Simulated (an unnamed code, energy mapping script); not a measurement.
## EuO: energy mapping under RPBE+U (6 eV)

How strongly do the moments of EuO couple under RPBE+U (6 eV)? The plan is to run several orders and fit a Heisenberg model.

Calculated with the unnamed code; RPBE with U = 6 eV on Eu f, ortho-atomic projectors; plane waves, U on orthogonalised atomic orbitals unless named otherwise, collinear spin, no spin–orbit coupling.

**What experiment says.**

“Growth of EuO single crystals at reduced temperatures” (2016, arxiv:1611.07465) quotes from earlier work for EuO, rock salt (undoped EuO, earlier literature): ordering temperature (Curie temperature of pristine EuO) 69 K [literature value quoted for comparison].

Report form: the programs' logs are mostly left out.

**1. The starting structure**

Symmetry: Fm-3m, No. 225, cubic system. Conventional cell: a = 5.144 Å, b = 5.144 Å, c = 5.144 Å, α = 90.00°, β = 90.00°, γ = 90.00°. Nearest to Eu lie 6 O at 2.57 Å. O has 6 Eu at 2.57 Å nearest. Farther neighbours and most contacts between anions are not listed.

The U corrects the self-interaction that lets semilocal functionals spread d and f electrons too far. Its value here is typed, not computed.

**2. A run to fix the orbital filling**

A corrected shell can settle in several orbital fillings. One parallel run, with an occupation width a fifth wider than the orders use, therefore is to supply the occupation matrices. All orders start from them.

File input.yaml:

```yaml
crystal:
  lattice:
    - [0.0, 2.57195, 2.57195]
    - [2.57195, 0.0, 2.57195]
    - [2.57195, 2.57195, 0.0]
  atoms:
    - { symbol: Eu, position: [0.0, 0.0, 0.0], spin: 7.0 }
    - { symbol: O, position: [0.5, 0.5, 0.5] }
magnetization:
  spin_polarized: true
kpoints:
  mp_grid: { grid: [9, 9, 9] }
hamiltonian:
  xc: rpbe
  hubbard:
    sites: [{ species: Eu, l: f, u_eff: 6.0 }]
    projectors: ortho-atomic
scf:
  occupations: { method: fermi_dirac, width: 0.06 }
output:
  eigenvalues: true
```

Started as:

```bash
$ dft run input.yaml --threads 4 --pin off --max-ram 8192MiB --backend cpu --events-out ev --progress --plain --runs-dir out
```

Run time: 3.6 s. Hardware: 4 threads of Arm Neoverse V1, shared host; peak memory 0.39 GiB.

Numbers from this step:

```
final state                       : ferromagnetic
electrons in the corrected shells : 6.956 e
largest moment                    : 6.77 μB
```

**3. Order 1: parallel, cell A of 4 atoms**

The parallel order is the zero of energy for this cell and mesh.

File input.yaml:

```yaml
crystal:
  lattice:
    - [0.0, -2.57195, -2.57195]
    - [-2.57195, 0.0, -2.57195]
    - [2.57195, 2.57195, -5.1439]
  atoms:
    - { symbol: Eu, position: [0.5, 0.5, 0.5], spin: 7.0 }
    - { symbol: Eu, position: [0.0, 0.0, 0.0], spin: 7.0 }
    - { symbol: O, position: [0.75, 0.75, 0.75] }
    - { symbol: O, position: [0.25, 0.25, 0.25] }
magnetization:
  spin_polarized: true
kpoints:
  mp_grid: { grid: [8, 8, 8] }
hamiltonian:
  xc: rpbe
  hubbard:
    sites:
      - { species: Eu, l: f, u_eff: 6.0 }
      - { site: 0, l: f, u_eff: 6.0, starting_ns: [{ spin: up, occupation_matrix: eu1_major }, { spin: down, occupation_matrix: eu1_minor }] }
      - { site: 1, l: f, u_eff: 6.0, starting_ns: [{ spin: up, occupation_matrix: eu1_major }, { spin: down, occupation_matrix: eu1_minor }] }
    projectors: ortho-atomic
    occupation_matrices:
      eu1_major:
        matrix:
          - [0.99, 0.0, 0.0, 0.0, 0.0, 0.0, 0.0]
          - [0.0, 0.992, 0.0, 0.0, 0.0, 0.002, 0.0]
          - [0.0, 0.0, 0.992, 0.0, 0.0, 0.0, -0.002]
          - [0.0, 0.0, 0.0, 0.994, 0.0, 0.0, 0.0]
          - [0.0, 0.0, 0.0, 0.0, 0.988, 0.0, 0.0]
          - [0.0, 0.002, 0.0, 0.0, 0.0, 0.991, 0.0]
          - [0.0, 0.0, -0.002, 0.0, 0.0, 0.0, 0.991]
      eu1_minor:
        matrix:
          - [0.005, 0.0, 0.0, 0.0, 0.0, 0.0, 0.0]
          - [0.0, 0.003, 0.0, 0.0, 0.0, -0.001, 0.0]
          - [0.0, 0.0, 0.003, 0.0, 0.0, 0.0, 0.001]
          - [0.0, 0.0, 0.0, 0.002, 0.0, 0.0, 0.0]
          - [0.0, 0.0, 0.0, 0.0, 0.001, 0.0, 0.0]
          - [0.0, -0.001, 0.0, 0.0, 0.0, 0.003, 0.0]
          - [0.0, 0.0, 0.001, 0.0, 0.0, 0.0, 0.003]
scf:
  occupations: { method: fermi_dirac, width: 0.05 }
output:
  eigenvalues: true
```

Elapsed: 24 s, on 4 threads; peak memory 0.86 GiB; 83 s of CPU time.

Spin moment in the sphere by atom:

| atom | spin moment in the sphere (μB) |
| --- | --- |
| Eu1 | 6.77 |
| Eu2 | 6.77 |
| O3 | -0.09 |
| O4 | -0.09 |

The run ends ferromagnetic.

**4. Order 2: compensated +−, cell A of 4 atoms**

This order reverses 6 of the 12 neighbours at 3.64 Å, 6 of the 6 neighbours at 5.14 Å and 12 of the 24 neighbours at 6.30 Å, counted for an average magnetic atom.

Changes to input.yaml since step 3:

```diff
@@ -7,3 +7,3 @@
     - { symbol: Eu, position: [0.5, 0.5, 0.5], spin: 7.0 }
-    - { symbol: Eu, position: [0.0, 0.0, 0.0], spin: 7.0 }
+    - { symbol: Eu, position: [0.0, 0.0, 0.0], spin: -7.0 }
     - { symbol: O, position: [0.75, 0.75, 0.75] }
@@ -20,3 +20,3 @@
       - { site: 0, l: f, u_eff: 6.0, starting_ns: [{ spin: up, occupation_matrix: eu1_major }, { spin: down, occupation_matrix: eu1_minor }] }
-      - { site: 1, l: f, u_eff: 6.0, starting_ns: [{ spin: up, occupation_matrix: eu1_major }, { spin: down, occupation_matrix: eu1_minor }] }
+      - { site: 1, l: f, u_eff: 6.0, starting_ns: [{ spin: up, occupation_matrix: eu1_minor }, { spin: down, occupation_matrix: eu1_major }] }
     projectors: ortho-atomic
```

Wall time 21 s (4 threads); peak memory 0.9 GiB.

Spin moment in the sphere by atom:

| atom | spin moment in the sphere (μB) |
| --- | --- |
| Eu1 | 6.76 |
| Eu2 | -6.76 |
| O3 | 0.00 |
| O4 | 0.00 |

The run ends antiferromagnetic, 21.72 meV a magnetic atom above the parallel order of its cell.

**5. Run 3 (parallel; cell B, 4 atoms)**

A new cell needs its own zero of energy.

This run holds the same structure in another cell (c 6.300 → 5.144 Å, α 73.2 → 90.0°, β 73.2 → 90.0°, γ 60.0 → 90.0°).

Changes to input.yaml since step 4:

```diff
@@ -3,9 +3,9 @@
     - [0.0, -2.57195, -2.57195]
-    - [-2.57195, 0.0, -2.57195]
-    - [2.57195, 2.57195, -5.1439]
+    - [0.0, 2.57195, -2.57195]
+    - [5.1439, 0.0, 0.0]
   atoms:
     - { symbol: Eu, position: [0.5, 0.5, 0.5], spin: 7.0 }
-    - { symbol: Eu, position: [0.0, 0.0, 0.0], spin: -7.0 }
-    - { symbol: O, position: [0.75, 0.75, 0.75] }
-    - { symbol: O, position: [0.25, 0.25, 0.25] }
+    - { symbol: Eu, position: [0.0, 0.0, 0.0], spin: 7.0 }
+    - { symbol: O, position: [0.5, 0.5, 0.0] }
+    - { symbol: O, position: [0.0, 0.0, 0.5] }
 magnetization:
@@ -13,3 +13,3 @@
 kpoints:
-  mp_grid: { grid: [8, 8, 8] }
+  mp_grid: { grid: [7, 7, 5] }
 hamiltonian:
@@ -20,3 +20,3 @@
       - { site: 0, l: f, u_eff: 6.0, starting_ns: [{ spin: up, occupation_matrix: eu1_major }, { spin: down, occupation_matrix: eu1_minor }] }
-      - { site: 1, l: f, u_eff: 6.0, starting_ns: [{ spin: up, occupation_matrix: eu1_minor }, { spin: down, occupation_matrix: eu1_major }] }
+      - { site: 1, l: f, u_eff: 6.0, starting_ns: [{ spin: up, occupation_matrix: eu1_major }, { spin: down, occupation_matrix: eu1_minor }] }
     projectors: ortho-atomic
```

Wall time 7.6 s (4 threads); peak memory 0.51 GiB; 25 s of CPU time.

The run ends ferromagnetic. For each magnetic atom its energy differs from the parallel run of the first cell by 0.44 meV, an error that one common reference would have brought in.

**6. Compensated +− start in cell B (4 atoms)**

This order reverses 8 of the 12 neighbours at 3.64 Å, 0 of the 6 neighbours at 5.14 Å and 16 of the 24 neighbours at 6.30 Å, counted for an average magnetic atom.

Changes to input.yaml since step 5:

```diff
@@ -7,3 +7,3 @@
     - { symbol: Eu, position: [0.5, 0.5, 0.5], spin: 7.0 }
-    - { symbol: Eu, position: [0.0, 0.0, 0.0], spin: 7.0 }
+    - { symbol: Eu, position: [0.0, 0.0, 0.0], spin: -7.0 }
     - { symbol: O, position: [0.5, 0.5, 0.0] }
@@ -20,3 +20,3 @@
       - { site: 0, l: f, u_eff: 6.0, starting_ns: [{ spin: up, occupation_matrix: eu1_major }, { spin: down, occupation_matrix: eu1_minor }] }
-      - { site: 1, l: f, u_eff: 6.0, starting_ns: [{ spin: up, occupation_matrix: eu1_major }, { spin: down, occupation_matrix: eu1_minor }] }
+      - { site: 1, l: f, u_eff: 6.0, starting_ns: [{ spin: up, occupation_matrix: eu1_minor }, { spin: down, occupation_matrix: eu1_major }] }
     projectors: ortho-atomic
```

Elapsed: 6.1 s, on 4 threads; peak memory 0.53 GiB; 23 s of CPU time.

The run ends antiferromagnetic, 22.80 meV a magnetic atom above the parallel order of its cell.

**7. Run 5 (parallel; cell C, 6 atoms)**

The parallel order again, as the reference for this cell.

Changes to input.yaml since step 6:

```diff
@@ -2,10 +2,12 @@
   lattice:
-    - [0.0, -2.57195, -2.57195]
+    - [0.0, 2.57195, 2.57195]
     - [0.0, 2.57195, -2.57195]
-    - [5.1439, 0.0, 0.0]
+    - [-7.71585, -2.57195, 0.0]
   atoms:
-    - { symbol: Eu, position: [0.5, 0.5, 0.5], spin: 7.0 }
-    - { symbol: Eu, position: [0.0, 0.0, 0.0], spin: -7.0 }
+    - { symbol: Eu, position: [0.0, 0.0, 0.0], spin: 7.0 }
+    - { symbol: Eu, position: [0.333333333, 0.333333333, 0.666666667], spin: 7.0 }
+    - { symbol: Eu, position: [0.666666667, 0.666666667, 0.333333333], spin: 7.0 }
+    - { symbol: O, position: [0.833333333, 0.833333333, 0.666666667] }
+    - { symbol: O, position: [0.166666667, 0.166666667, 0.333333333] }
     - { symbol: O, position: [0.5, 0.5, 0.0] }
-    - { symbol: O, position: [0.0, 0.0, 0.5] }
 magnetization:
@@ -13,3 +15,3 @@
 kpoints:
-  mp_grid: { grid: [7, 7, 5] }
+  mp_grid: { grid: [7, 7, 7] }
 hamiltonian:
@@ -20,3 +22,4 @@
       - { site: 0, l: f, u_eff: 6.0, starting_ns: [{ spin: up, occupation_matrix: eu1_major }, { spin: down, occupation_matrix: eu1_minor }] }
-      - { site: 1, l: f, u_eff: 6.0, starting_ns: [{ spin: up, occupation_matrix: eu1_minor }, { spin: down, occupation_matrix: eu1_major }] }
+      - { site: 1, l: f, u_eff: 6.0, starting_ns: [{ spin: up, occupation_matrix: eu1_major }, { spin: down, occupation_matrix: eu1_minor }] }
+      - { site: 2, l: f, u_eff: 6.0, starting_ns: [{ spin: up, occupation_matrix: eu1_major }, { spin: down, occupation_matrix: eu1_minor }] }
     projectors: ortho-atomic
```

Run time: 22 s. Hardware: 4 threads; peak memory 0.89 GiB.

The run ends ferromagnetic. For each magnetic atom its energy differs from the parallel run of the first cell by 0.20 meV, an error that one common reference would have brought in.

**8. Order 6: uncompensated ++−, cell C of 6 atoms**

This order reverses 5.33 of the 12 neighbours at 3.64 Å, 1.33 of the 6 neighbours at 5.14 Å and 16 of the 24 neighbours at 6.30 Å, counted for an average magnetic atom.

Changes to input.yaml since step 7:

```diff
@@ -8,3 +8,3 @@
     - { symbol: Eu, position: [0.333333333, 0.333333333, 0.666666667], spin: 7.0 }
-    - { symbol: Eu, position: [0.666666667, 0.666666667, 0.333333333], spin: 7.0 }
+    - { symbol: Eu, position: [0.666666667, 0.666666667, 0.333333333], spin: -7.0 }
     - { symbol: O, position: [0.833333333, 0.833333333, 0.666666667] }
@@ -23,3 +23,3 @@
       - { site: 1, l: f, u_eff: 6.0, starting_ns: [{ spin: up, occupation_matrix: eu1_major }, { spin: down, occupation_matrix: eu1_minor }] }
-      - { site: 2, l: f, u_eff: 6.0, starting_ns: [{ spin: up, occupation_matrix: eu1_major }, { spin: down, occupation_matrix: eu1_minor }] }
+      - { site: 2, l: f, u_eff: 6.0, starting_ns: [{ spin: up, occupation_matrix: eu1_minor }, { spin: down, occupation_matrix: eu1_major }] }
     projectors: ortho-atomic
```

The job ended after 20 s (4 threads; peak memory 0.91 GiB).

The run ends ferrimagnetic, 16.41 meV a magnetic atom above the parallel order of its cell.

**9. Run 7 (parallel; cell D, 6 atoms)**

This run holds the same structure in another cell (b 3.637 → 5.144 Å, c 8.133 → 6.300 Å, α 102.9 → 114.1°, β 102.9 → 106.8°).

Changes to input.yaml since step 8:

```diff
@@ -2,12 +2,12 @@
   lattice:
-    - [0.0, 2.57195, 2.57195]
-    - [0.0, 2.57195, -2.57195]
-    - [-7.71585, -2.57195, 0.0]
+    - [0.0, -2.57195, -2.57195]
+    - [-5.1439, 0.0, 0.0]
+    - [2.57195, 5.1439, -2.57195]
   atoms:
+    - { symbol: Eu, position: [0.666666667, 0.666666667, 0.333333333], spin: 7.0 }
+    - { symbol: Eu, position: [0.333333333, 0.333333333, 0.666666667], spin: 7.0 }
     - { symbol: Eu, position: [0.0, 0.0, 0.0], spin: 7.0 }
-    - { symbol: Eu, position: [0.333333333, 0.333333333, 0.666666667], spin: 7.0 }
-    - { symbol: Eu, position: [0.666666667, 0.666666667, 0.333333333], spin: -7.0 }
-    - { symbol: O, position: [0.833333333, 0.833333333, 0.666666667] }
-    - { symbol: O, position: [0.166666667, 0.166666667, 0.333333333] }
-    - { symbol: O, position: [0.5, 0.5, 0.0] }
+    - { symbol: O, position: [0.666666667, 0.166666667, 0.333333333] }
+    - { symbol: O, position: [0.333333333, 0.833333333, 0.666666667] }
+    - { symbol: O, position: [0.0, 0.5, 0.0] }
 magnetization:
@@ -15,3 +15,3 @@
 kpoints:
-  mp_grid: { grid: [7, 7, 7] }
+  mp_grid: { grid: [8, 8, 8] }
 hamiltonian:
@@ -23,3 +23,3 @@
       - { site: 1, l: f, u_eff: 6.0, starting_ns: [{ spin: up, occupation_matrix: eu1_major }, { spin: down, occupation_matrix: eu1_minor }] }
-      - { site: 2, l: f, u_eff: 6.0, starting_ns: [{ spin: up, occupation_matrix: eu1_minor }, { spin: down, occupation_matrix: eu1_major }] }
+      - { site: 2, l: f, u_eff: 6.0, starting_ns: [{ spin: up, occupation_matrix: eu1_major }, { spin: down, occupation_matrix: eu1_minor }] }
     projectors: ortho-atomic
```

Run time: 59 s. Hardware: 4 threads; peak memory 1.5 GiB.

The run ends ferromagnetic. For each magnetic atom its energy differs from the parallel run of the first cell by -0.04 meV, an error that one common reference would have brought in.

**10. Order 8: uncompensated ++−, cell D of 6 atoms**

This order reverses 6.67 of the 12 neighbours at 3.64 Å, 2.67 of the 6 neighbours at 5.14 Å and 8 of the 24 neighbours at 6.30 Å, counted for an average magnetic atom.

Changes to input.yaml since step 9:

```diff
@@ -8,3 +8,3 @@
     - { symbol: Eu, position: [0.333333333, 0.333333333, 0.666666667], spin: 7.0 }
-    - { symbol: Eu, position: [0.0, 0.0, 0.0], spin: 7.0 }
+    - { symbol: Eu, position: [0.0, 0.0, 0.0], spin: -7.0 }
     - { symbol: O, position: [0.666666667, 0.166666667, 0.333333333] }
@@ -23,3 +23,3 @@
       - { site: 1, l: f, u_eff: 6.0, starting_ns: [{ spin: up, occupation_matrix: eu1_major }, { spin: down, occupation_matrix: eu1_minor }] }
-      - { site: 2, l: f, u_eff: 6.0, starting_ns: [{ spin: up, occupation_matrix: eu1_major }, { spin: down, occupation_matrix: eu1_minor }] }
+      - { site: 2, l: f, u_eff: 6.0, starting_ns: [{ spin: up, occupation_matrix: eu1_minor }, { spin: down, occupation_matrix: eu1_major }] }
     projectors: ortho-atomic
```

Elapsed: 47 s, on 4 threads; peak memory 1.5 GiB.

The run ends ferrimagnetic, 21.15 meV a magnetic atom above the parallel order of its cell.

**11. Run 9 (parallel; cell E, 6 atoms)**

This run holds the same structure in another cell (b 5.144 → 3.637 Å, c 6.300 → 8.909 Å, α 114.1 → 90.0°, β 106.8 → 90.0°, γ 90.0 → 120.0°).

File input.yaml:

```yaml
crystal:
  lattice:
    - [0.0, 2.57195, 2.57195]
    - [-2.57195, 0.0, -2.57195]
    - [-5.1439, -5.1439, 5.1439]
  atoms:
    - { symbol: Eu, position: [0.0, 0.0, 0.0], spin: 7.0 }
    - { symbol: Eu, position: [0.333333333, 0.666666667, 0.666666667], spin: 7.0 }
    - { symbol: Eu, position: [0.666666667, 0.333333333, 0.333333333], spin: 7.0 }
    - { symbol: O, position: [0.666666667, 0.333333333, 0.833333333] }
    - { symbol: O, position: [0.0, 0.0, 0.5] }
    - { symbol: O, position: [0.333333333, 0.666666667, 0.166666667] }
magnetization:
  spin_polarized: true
kpoints:
  mp_grid: { grid: [8, 8, 3] }
hamiltonian:
  xc: rpbe
  hubbard:
    sites:
      - { species: Eu, l: f, u_eff: 6.0 }
      - { site: 0, l: f, u_eff: 6.0, starting_ns: [{ spin: up, occupation_matrix: eu1_major }, { spin: down, occupation_matrix: eu1_minor }] }
      - { site: 1, l: f, u_eff: 6.0, starting_ns: [{ spin: up, occupation_matrix: eu1_major }, { spin: down, occupation_matrix: eu1_minor }] }
      - { site: 2, l: f, u_eff: 6.0, starting_ns: [{ spin: up, occupation_matrix: eu1_major }, { spin: down, occupation_matrix: eu1_minor }] }
    projectors: ortho-atomic
    occupation_matrices:
      eu1_major:
        matrix:
          - [0.99, 0.0, 0.0, 0.0, 0.0, 0.0, 0.0]
          - [0.0, 0.992, 0.0, 0.0, 0.0, 0.002, 0.0]
          - [0.0, 0.0, 0.992, 0.0, 0.0, 0.0, -0.002]
          - [0.0, 0.0, 0.0, 0.994, 0.0, 0.0, 0.0]
          - [0.0, 0.0, 0.0, 0.0, 0.988, 0.0, 0.0]
          - [0.0, 0.002, 0.0, 0.0, 0.0, 0.991, 0.0]
          - [0.0, 0.0, -0.002, 0.0, 0.0, 0.0, 0.991]
      eu1_minor:
        matrix:
          - [0.005, 0.0, 0.0, 0.0, 0.0, 0.0, 0.0]
          - [0.0, 0.003, 0.0, 0.0, 0.0, -0.001, 0.0]
          - [0.0, 0.0, 0.003, 0.0, 0.0, 0.0, 0.001]
          - [0.0, 0.0, 0.0, 0.002, 0.0, 0.0, 0.0]
          - [0.0, 0.0, 0.0, 0.0, 0.001, 0.0, 0.0]
          - [0.0, -0.001, 0.0, 0.0, 0.0, 0.003, 0.0]
          - [0.0, 0.0, 0.001, 0.0, 0.0, 0.0, 0.003]
scf:
  occupations: { method: fermi_dirac, width: 0.05 }
output:
  eigenvalues: true
```

Wall time 20 s (4 threads); peak memory 0.83 GiB; 71 s of CPU time.

The run ends ferromagnetic. For each magnetic atom its energy differs from the parallel run of the first cell by 0.03 meV, an error that one common reference would have brought in.

[end of part 1 of 2]

[Logs and program files are shortened in this print: banners, set-up blocks, solver, clock and traceback lines can be left out without a mark of their own.]

[Logs are printed without paths, hosts, clocks, repeated set-up lines and the standing remarks that a program may print on its own settings, such as how far it seeks lower states.]

[Hosts, paths, dates, database ids (printed as entryN), source tags and the programs' standing remarks are cut or masked in the printed files.]

[Where a cell is said to come from a database of computed structures, the database is the Materials Project.]
